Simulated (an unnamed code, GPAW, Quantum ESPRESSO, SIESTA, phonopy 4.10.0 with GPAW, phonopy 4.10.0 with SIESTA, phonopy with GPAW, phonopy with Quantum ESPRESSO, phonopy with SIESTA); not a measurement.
# AgI (Fm-3m): modes at Γ in several programs, part 2 of 3

Wanted: relaxed cell and Γ modes of AgI (Fm-3m), from more than one program.

Quantum ESPRESSO 7.5; DFT LDA, scalar-relativistic, plane waves, JTH PAW pseudopotentials (first level; the others are named where they enter).

So far, highest optical zone-centre mode (no LO-TO term) (cm⁻¹): step 5 (from forces to phonons, Quantum ESPRESSO LDA (own cell)) 77.3.

## (7) Force constants by phonopy, GPAW LDA

Level of this step: DFT LDA, scalar-relativistic, plane waves, GPAW PAW setups (phonopy 4.10.0 with GPAW).

phonons.py

```python
import numpy as np
import phonopy

ph = phonopy.load('phonopy_disp.yaml', produce_fc=False, is_nac=False)
f = np.load('forces.npy')
ph.forces = f - f.mean(axis=1, keepdims=True)
ph.produce_force_constants()
ph.symmetrize_force_constants()
ph.run_qpoints([[0, 0, 0]])
print('THz', np.round(ph.qpoints.frequencies[0], 3))
ph.set_irreps([0, 0, 0], degeneracy_tolerance=0.05)
ph.show_irreps()
```

Run with:

```console
python phonons.py
```

Log:

```text
THz [-0.    -0.     0.     2.302  2.302  2.302]

-------------------------------
  Irreducible representations
-------------------------------
q-point: [0. 0. 0.]
Point group: m-3m
Point group at q-point: m-3m

Original rotation matrices:

     1         2         3         4         5         6
 --------  --------  --------  --------  --------  --------
  1  0  0  -1  0  0   1  1  1  -1 -1 -1   0  1  0   0 -1  0
  0  1  0   0 -1  0   0  0 -1   0  0  1   1  0  0  -1  0  0
  0  0  1   0  0 -1  -1  0  0   1  0  0  -1 -1 -1   1  1  1

     7         8         9        10        11        12
 --------  --------  --------  --------  --------  --------
  0  0 -1   0  0  1   0  0  1   0  0 -1  -1  0  0   1  0  0
  1  1  1  -1 -1 -1  -1 -1 -1   1  1  1   0 -1  0   0  1  0
  0 -1  0   0  1  0   1  0  0  -1  0  0   1  1  1  -1 -1 -1

    13        14        15        16        17        18
 --------  --------  --------  --------  --------  --------
 -1 -1 -1   1  1  1   0 -1  0   0  1  0   0  0  1   0  0 -1
  0  0  1   0  0 -1  -1  0  0   1  0  0   0  1  0   0 -1  0
  0  1  0   0 -1  0   0  0 -1   0  0  1  -1 -1 -1   1  1  1

    19        20        21        22        23        24
 --------  --------  --------  --------  --------  --------
 -1  0  0   1  0  0  -1 -1 -1   1  1  1   0 -1  0   0  1  0
  0  0 -1   0  0  1   1  0  0  -1  0  0   1  1  1  -1 -1 -1
  0 -1  0   0  1  0   0  0  1   0  0 -1  -1  0  0   1  0  0

    25        26        27        28        29        30
 --------  --------  --------  --------  --------  --------
  1  0  0  -1  0  0   1  1  1  -1 -1 -1   0  1  0   0 -1  0
 -1 -1 -1   1  1  1   0 -1  0   0  1  0   0  0  1   0  0 -1
  0  1  0   0 -1  0   0  0 -1   0  0  1   1  0  0  -1  0  0

    31        32        33        34        35        36
 --------  --------  --------  --------  --------  --------
  0  0 -1   0  0  1  -1 -1 -1   1  1  1   0 -1  0   0  1  0
[...]
37        38        39        40        41        42
 --------  --------  --------  --------  --------  --------
[...]
43        44        45        46        47        48
 --------  --------  --------  --------  --------  --------
[...]
Transformation matrix:

-0.500  0.000 -0.500
 0.000  0.500  0.500
 0.500  0.500  0.000

Rotation matrices after transformation matrix:

     E         i        C4        S4       C4^2       sgh
 --------  --------  --------  --------  --------  --------
[...]
C4        S4       C4^2       sgh       C2        sgd
 --------  --------  --------  --------  --------  --------
[...]
C4^2       sgh       C2        sgd       C3        S6
 --------  --------  --------  --------  --------  --------
[...]
C2        sgd       C3        S6        C4        S4
 --------  --------  --------  --------  --------  --------
[...]
C3        S6        C2        sgd       C3        S6
 --------  --------  --------  --------  --------  --------
[...]
C4        S4        C3        S6        C4        S4
 --------  --------  --------  --------  --------  --------
[...]
0  1  0   0 -1  0   0  0  1   0  0 -1   0  0  1   0  0 -1
  1  0  0  -1  0  0   1  0  0  -1  0  0   0 -1  0   0  1  0

    C3        S6        C2        sgd       C3        S6
 --------  --------  --------  --------  --------  --------
  0 -1  0   0  1  0  -1  0  0   1  0  0   0 -1  0   0  1  0
  0  0  1   0  0 -1   0  0  1   0  0 -1   0  0 -1   0  0  1
 -1  0  0   1  0  0   0  1  0   0 -1  0   1  0  0  -1  0  0

    C2        sgd       C3        S6        C4        S4
 --------  --------  --------  --------  --------  --------
 -1  0  0   1  0  0   0  1  0   0 -1  0   1  0  0  -1  0  0
  0  0 -1   0  0  1   0  0 -1   0  0  1   0  0 -1   0  0  1
  0 -1  0   0  1  0  -1  0  0   1  0  0   0  1  0   0 -1  0

Character table:

  1 (  -0.000): T1u
    ( 3,   0.0) ( 3, 180.0) ( 1,   0.0) ( 1, 180.0) ( 1, 180.0) ( 1,   0.0)
    ( 1,   0.0) ( 1, 180.0) ( 1, 180.0) ( 1,   0.0) ( 1, 180.0) ( 1,   0.0)
    ( 1, 180.0) ( 1,   0.0) ( 1, 180.0) ( 1,   0.0) ( 0,   0.0) ( 0,   0.0)
    ( 1, 180.0) ( 1,   0.0) ( 0,   0.0) ( 0,   0.0) ( 1,   0.0) ( 1, 180.0)
    ( 0,   0.0) ( 0,   0.0) ( 1, 180.0) ( 1,   0.0) ( 0,   0.0) ( 0,   0.0)
    ( 1,   0.0) ( 1, 180.0) ( 0,   0.0) ( 0,   0.0) ( 1,   0.0) ( 1, 180.0)
    ( 0,   0.0) ( 0,   0.0) ( 1, 180.0) ( 1,   0.0) ( 0,   0.0) ( 0,   0.0)
    ( 1, 180.0) ( 1,   0.0) ( 0,   0.0) ( 0,   0.0) ( 1,   0.0) ( 1, 180.0)

  4 (   2.302): T1u
    ( 3,   0.0) ( 3, 180.0) ( 1,   0.0) ( 1, 180.0) ( 1, 180.0) ( 1,   0.0)
    ( 1,   0.0) ( 1, 180.0) ( 1, 180.0) ( 1,   0.0) ( 1, 180.0) ( 1,   0.0)
    ( 1, 180.0) ( 1,   0.0) ( 1, 180.0) ( 1,   0.0) ( 0,   0.0) ( 0,   0.0)
    ( 1, 180.0) ( 1,   0.0) ( 0,   0.0) ( 0,   0.0) ( 1,   0.0) ( 1, 180.0)
    ( 0,   0.0) ( 0,   0.0) ( 1, 180.0) ( 1,   0.0) ( 0,   0.0) ( 0,   0.0)
    ( 1,   0.0) ( 1, 180.0) ( 0,   0.0) ( 0,   0.0) ( 1,   0.0) ( 1, 180.0)
    ( 0,   0.0) ( 0,   0.0) ( 1, 180.0) ( 1,   0.0) ( 0,   0.0) ( 0,   0.0)
    ( 1, 180.0) ( 1,   0.0) ( 0,   0.0) ( 0,   0.0) ( 1,   0.0) ( 1, 180.0)
```

Worked out from the results:

```yaml
highest_optical_zone_centre_mode_no_lo_to_term: 76.78 cm⁻¹
lowest_optical_zone_centre_mode: 76.78 cm⁻¹
```

No LO-TO term; unit eigenvectors of the mass-weighted matrix. Modes at Γ, with each element's share of the kinetic energy:

| mode | frequency (cm⁻¹) | symmetry | Ag % | I % |
| --- | --- | --- | --- | --- |
| 1 | 0.0 | T1u | 46 | 54 |
| 2 | 0.0 | T1u | 46 | 54 |
| 3 | 0.0 | T1u | 46 | 54 |
| 4 | 76.8 | T1u | 54 | 46 |
| 5 | 76.8 | T1u | 54 | 46 |
| 6 | 76.8 | T1u | 54 | 46 |

The highest optical mode goes from 77.3 cm⁻¹ in the first level to 76.8 cm⁻¹ in the same cell.

## (8) The two compared: Quantum ESPRESSO LDA JTH PAW 40 (own cell) and GPAW LDA 500

Modes are matched by rank at each shared wavevector, so modes of unlike symmetry can be paired where their order differs.

Worked out from the results:

- root-mean-square difference: 0.5 cm⁻¹
- largest difference: 0.5 cm⁻¹

Mode numbers are those of the first run; the acoustic modes at Γ are left out. Frequencies side by side, by row:

| q (reciprocal lattice) | mode | Quantum ESPRESSO LDA JTH PAW 40 (own cell) (cm⁻¹) | GPAW LDA 500 (cm⁻¹) |
| --- | --- | --- | --- |
| 0 0 0 | 4 | 77.28 | 76.78 |
| 0 0 0 | 5 | 77.28 | 76.78 |
| 0 0 0 | 6 | 77.28 | 76.78 |

The largest difference on the solved modes is 0.50 cm⁻¹, 0.65 % of the first level's highest frequency.

## (9) Relaxing the cell, SIESTA LDA SZP

A level has its own equilibrium cell, which is sought here; levels that aren't relaxed below take the first one's cell. Strictly confined atomic orbitals (SZP) keep the basis small; forces then carry an error of the basis and a ripple from the real-space grid.

This step: DFT LDA, numerical atomic orbitals (SZP), PseudoDojo norm-conserving pseudopotentials converted to PSML (SIESTA 5.4.2).

relax.py

```python
import os
import numpy as np
from ase.io import read, write
from ase.units import Rydberg
from ase.calculators.siesta import Siesta
from ase.calculators.siesta.parameters import Species
from ase.constraints import FixSymmetry
from ase.optimize import BFGS
from ase.filters import FrechetCellFilter

def calculator(label):
    return Siesta(label='siesta', directory=label, command='mpirun -n 2 siesta < PREFIX.fdf > PREFIX.out', xc='PW92', basis_set='SZP',
                  energy_shift=0.002 * Rydberg, mesh_cutoff=800 * Rydberg, spin='non-polarized', pseudo_path=os.path.abspath('pseudo'), symlink_pseudos=True,
                  species=[Species(symbol=e, basis_set='SZP', pseudopotential=e + '.psml') for e in ['Ag', 'I']],
                  fdf_arguments={'kgrid.MonkhorstPack': ['10 0 0 0.0', '0 10 0 0.0', '0 0 10 0.0'], 'SCF.DM.Tolerance': 1e-6, 'MaxSCFIterations': 200, 'SCF.MustConverge': True,
                                 'ElectronicTemperature': '0.01 eV', 'SCF.Mixer.Weight': 0.2, 'SCF.Mixer.History': 8, 'Diag.ParallelOverK': True,
                                 'Grid.CellSampling': ['0.5 0.5 0.0', '0.5 0.0 0.5', '0.0 0.5 0.5']})

atoms = read('POSCAR')
atoms.set_constraint(FixSymmetry(atoms, symprec=1e-3))
atoms.calc = calculator('relax')
opt = BFGS(FrechetCellFilter(atoms), trajectory='relax.traj')
if not opt.run(fmax=0.002, steps=80):
    raise RuntimeError('relaxation not converged')
print('cell', atoms.cell.cellpar().round(4), 'volume per atom', round(atoms.get_volume() / len(atoms), 4))
```

POSCAR

```
Ag I 
 1.0000000000000000
    -2.9546164999999984    0.0000000000000000    2.9546164999999989
     0.0000000000000000    2.9546165000000006    2.9546164999999989
    -2.9546164999999989    2.9546165000000006    0.0000000000000000
 Ag  I  
   1   1
Direct
  0.0000000000000000  0.0000000000000000 -0.0000000000000000
  0.5000000000000000  0.5000000000000000  0.5000000000000000
```

Run with:

```console
python relax.py
```

Log:

```text
[clock times left out]
Step          Energy          fmax
BFGS:    0    -4571.152954        0.162736
BFGS:    1    -4571.153962        0.129150
BFGS:    2    -4571.155659        0.000764
cell [ 4.2021  4.2021  4.2021 60.     60.     60.    ] volume per atom 26.2326
```

Relaxation path:

| step | energy less that of the first step (eV) | volume (Å³) |
| --- | --- | --- |
| 1 | 0.0000 | 51.59 |
| 2 | -0.0010 | 51.77 |
| 3 | -0.0027 | 52.47 |

| conventional cell, symmetrised | before | after | change |
| --- | --- | --- | --- |
| a (Å) | 5.909 | 5.943 | +0.6 % |
| b (Å) | 5.909 | 5.943 | +0.6 % |
| c (Å) | 5.909 | 5.943 | +0.6 % |
| volume (Å³/atom) | 25.79 | 26.23 | +1.7 % |

The relaxed structure:

```
Ag I
1.0
    -2.97130    0.00000    2.97130
     0.00000    2.97130    2.97130
    -2.97130    2.97130    0.00000
Ag I
1 1
Cartesian
  0.0000 0.0000 0.0000
  -2.9713 2.9713 2.9713
```

Worked out from the results:

```yaml
volume_per_atom: 26.23 Å³
```

Its volume is 1.7 % above that of the first level.

## (10) Forces on displaced atoms, SIESTA LDA SZP (own cell)

forces.py

```python
import os
import numpy as np
from ase.io import read, write
from ase.units import Rydberg
from ase.calculators.siesta import Siesta
from ase.calculators.siesta.parameters import Species
from glob import glob

def calculator(label):
    return Siesta(label='siesta', directory=label, command='mpirun -n 2 siesta < PREFIX.fdf > PREFIX.out', xc='PW92', basis_set='SZP',
                  energy_shift=0.002 * Rydberg, mesh_cutoff=800 * Rydberg, spin='non-polarized', pseudo_path=os.path.abspath('pseudo'), symlink_pseudos=True,
                  species=[Species(symbol=e, basis_set='SZP', pseudopotential=e + '.psml') for e in ['Ag', 'I']],
                  fdf_arguments={'kgrid.MonkhorstPack': ['10 0 0 0.0', '0 10 0 0.0', '0 0 10 0.0'], 'SCF.DM.Tolerance': 1e-6, 'MaxSCFIterations': 200, 'SCF.MustConverge': True,
                                 'ElectronicTemperature': '0.01 eV', 'SCF.Mixer.Weight': 0.2, 'SCF.Mixer.History': 8, 'Diag.ParallelOverK': True,
                                 'Grid.CellSampling': ['0.5 0.5 0.0', '0.5 0.0 0.5', '0.0 0.5 0.5']})

forces = []
for name in sorted(glob('POSCAR-*')):
    atoms = read(name, format='vasp')
    atoms.calc = calculator(name.replace('POSCAR', 'disp'))
    forces.append(atoms.get_forces())
    print(name, 'energy', round(atoms.get_potential_energy(), 6), 'eV  largest force', round(float(abs(forces[-1]).max()), 5), 'eV/A', flush=True)
np.save('forces.npy', np.array(forces))
```

POSCAR

```
Ag I 
 1.0000000000000000
    -2.9713044999999996    0.0000000000000000    2.9713044999999996
     0.0000000000000000    2.9713044999999965    2.9713044999999991
    -2.9713044999999996    2.9713044999999969    0.0000000000000000
 Ag  I  
   1   1
Direct
 -0.0000000000000000  0.0000000000000000  0.0000000000000000
  0.5000000000000000  0.5000000000000001  0.5000000000000000
```

displace.py

```python
import phonopy
from phonopy.interface.calculator import read_crystal_structure, write_supercells_with_displacements

cell, info = read_crystal_structure('POSCAR', interface_mode='vasp')
ph = phonopy.Phonopy(cell, supercell_matrix=[1, 1, 1], primitive_matrix='P')
ph.generate_displacements(distance=0.02)
write_supercells_with_displacements('vasp', ph.supercell, ph.supercells_with_displacements)
ph.save('phonopy_disp.yaml')
print(len(ph.supercells_with_displacements), 'displaced supercells of', len(ph.supercell), 'atoms')
```

Run with:

```console
python displace.py
python forces.py
```

Log:

```text
POSCAR-001 energy -4571.155356 eV  largest force 0.02148 eV/A
POSCAR-002 energy -4571.155358 eV  largest force 0.02153 eV/A
```

Worked out from the results:

```yaml
net_force_left_over_by_displaced_cell: 0, 5.00e-5 eV/Å
```

The largest force component is 0.022 eV/Å.

## (11) Force constants by phonopy, SIESTA LDA SZP (own cell)

phonons.py is that of step 7.

Run with:

```console
python phonons.py
```

Log:

```text
THz [-0.     0.     0.     2.524  2.524  2.524]

-------------------------------
  Irreducible representations
-------------------------------
q-point: [0. 0. 0.]
Point group: m-3m
Point group at q-point: m-3m

Original rotation matrices:

     1         2         3         4         5         6
 --------  --------  --------  --------  --------  --------
  1  0  0  -1  0  0   1  1  1  -1 -1 -1   0  1  0   0 -1  0
  0  1  0   0 -1  0   0  0 -1   0  0  1   1  0  0  -1  0  0
  0  0  1   0  0 -1  -1  0  0   1  0  0  -1 -1 -1   1  1  1

     7         8         9        10        11        12
 --------  --------  --------  --------  --------  --------
[...]
13        14        15        16        17        18
 --------  --------  --------  --------  --------  --------
[...]
37        38        39        40        41        42
[...]
43        44        45        46        47        48
[...]
Transformation matrix:

-0.500  0.000 -0.500
 0.000  0.500  0.500
 0.500  0.500 -0.000

[...]
C4        S4       C4^2       sgh       C2        sgd
[...]
C4^2       sgh       C2        sgd       C3        S6
[...]
C2        sgd       C3        S6        C4        S4
[...]
C3        S6        C2        sgd       C3        S6
[...]
C4        S4        C3        S6        C4        S4
[...]
C3        S6        C2        sgd       C3        S6
 --------  --------  --------  --------  --------  --------
[...]
C2        sgd       C3        S6        C4        S4
 --------  --------  --------  --------  --------  --------
[...]
0  0 -1   0  0  1   0  0 -1   0  0  1   0  0 -1   0  0  1
  0 -1  0   0  1  0  -1  0  0   1  0  0   0  1  0   0 -1  0

Character table:

  1 (  -0.000): T1u
    ( 3,   0.0) ( 3, 180.0) ( 1,   0.0) ( 1, 180.0) ( 1, 180.0) ( 1,   0.0)
    ( 1,   0.0) ( 1, 180.0) ( 1, 180.0) ( 1,   0.0) ( 1, 180.0) ( 1,   0.0)
    ( 1, 180.0) ( 1,   0.0) ( 1, 180.0) ( 1,   0.0) ( 0,   0.0) ( 0,   0.0)
[...]
4 (   2.524): T1u
[...]
( 0,   0.0) ( 0,   0.0) ( 1, 180.0) ( 1,   0.0) ( 0,   0.0) ( 0,   0.0)
    ( 1, 180.0) ( 1,   0.0) ( 0,   0.0) ( 0,   0.0) ( 1,   0.0) ( 1, 180.0)
```

Worked out from the results:

* highest optical zone-centre mode (no LO-TO term): 84.19 cm⁻¹
* lowest optical zone-centre mode: 84.19 cm⁻¹

No LO-TO term; unit eigenvectors of the mass-weighted matrix. Modes at Γ, with each element's share of the kinetic energy:

| mode | frequency (cm⁻¹) | symmetry | Ag % | I % |
| --- | --- | --- | --- | --- |
| 1 | 0.0 | T1u | 46 | 54 |
| 2 | 0.0 | T1u | 46 | 54 |
| 3 | 0.0 | T1u | 46 | 54 |
| 4 | 84.2 | T1u | 54 | 46 |
| 5 | 84.2 | T1u | 54 | 46 |
| 6 | 84.2 | T1u | 54 | 46 |

The highest optical mode goes from 77 cm⁻¹ in the first level to 84 cm⁻¹, in a cell 1.7 % larger.

## (12) The two compared: Quantum ESPRESSO LDA JTH PAW 40 (own cell) and SIESTA LDA SZP (own cell)

The SIESTA run has an energy shift of 0.002 Ry.

Worked out from the results:

* root-mean-square difference: 6.91 cm⁻¹
* largest difference: 6.91 cm⁻¹

Optical modes, paired by symmetry label. Frequencies side by side, by row:

| q (reciprocal lattice) | mode | Quantum ESPRESSO LDA JTH PAW 40 (own cell) (cm⁻¹) | SIESTA LDA SZP (own cell) (cm⁻¹) |
| --- | --- | --- | --- |
| 0 0 0 | 4 | 77.28 | 84.19 |
| 0 0 0 | 5 | 77.28 | 84.19 |
| 0 0 0 | 6 | 77.28 | 84.19 |

The largest difference on the solved modes is 6.9 cm⁻¹, 8.9 % of the first level's highest frequency, on a mode that goes from 77 to 84 cm⁻¹. With one functional a miss of this size is no scatter between programs: it points to the atomic-orbital basis or the pseudopotentials of the second run.

[end of part 2 of 3]

[Host names and launcher messages were left out of these logs when they were recorded.]

[Logs are printed without paths, hosts, clocks, repeated set-up lines and the standing remarks that a program may print on its own settings, such as how far it seeks lower states.]

[Hosts, paths, dates, database ids (printed as entryN), source tags and the programs' standing remarks are cut or masked in the printed files.]
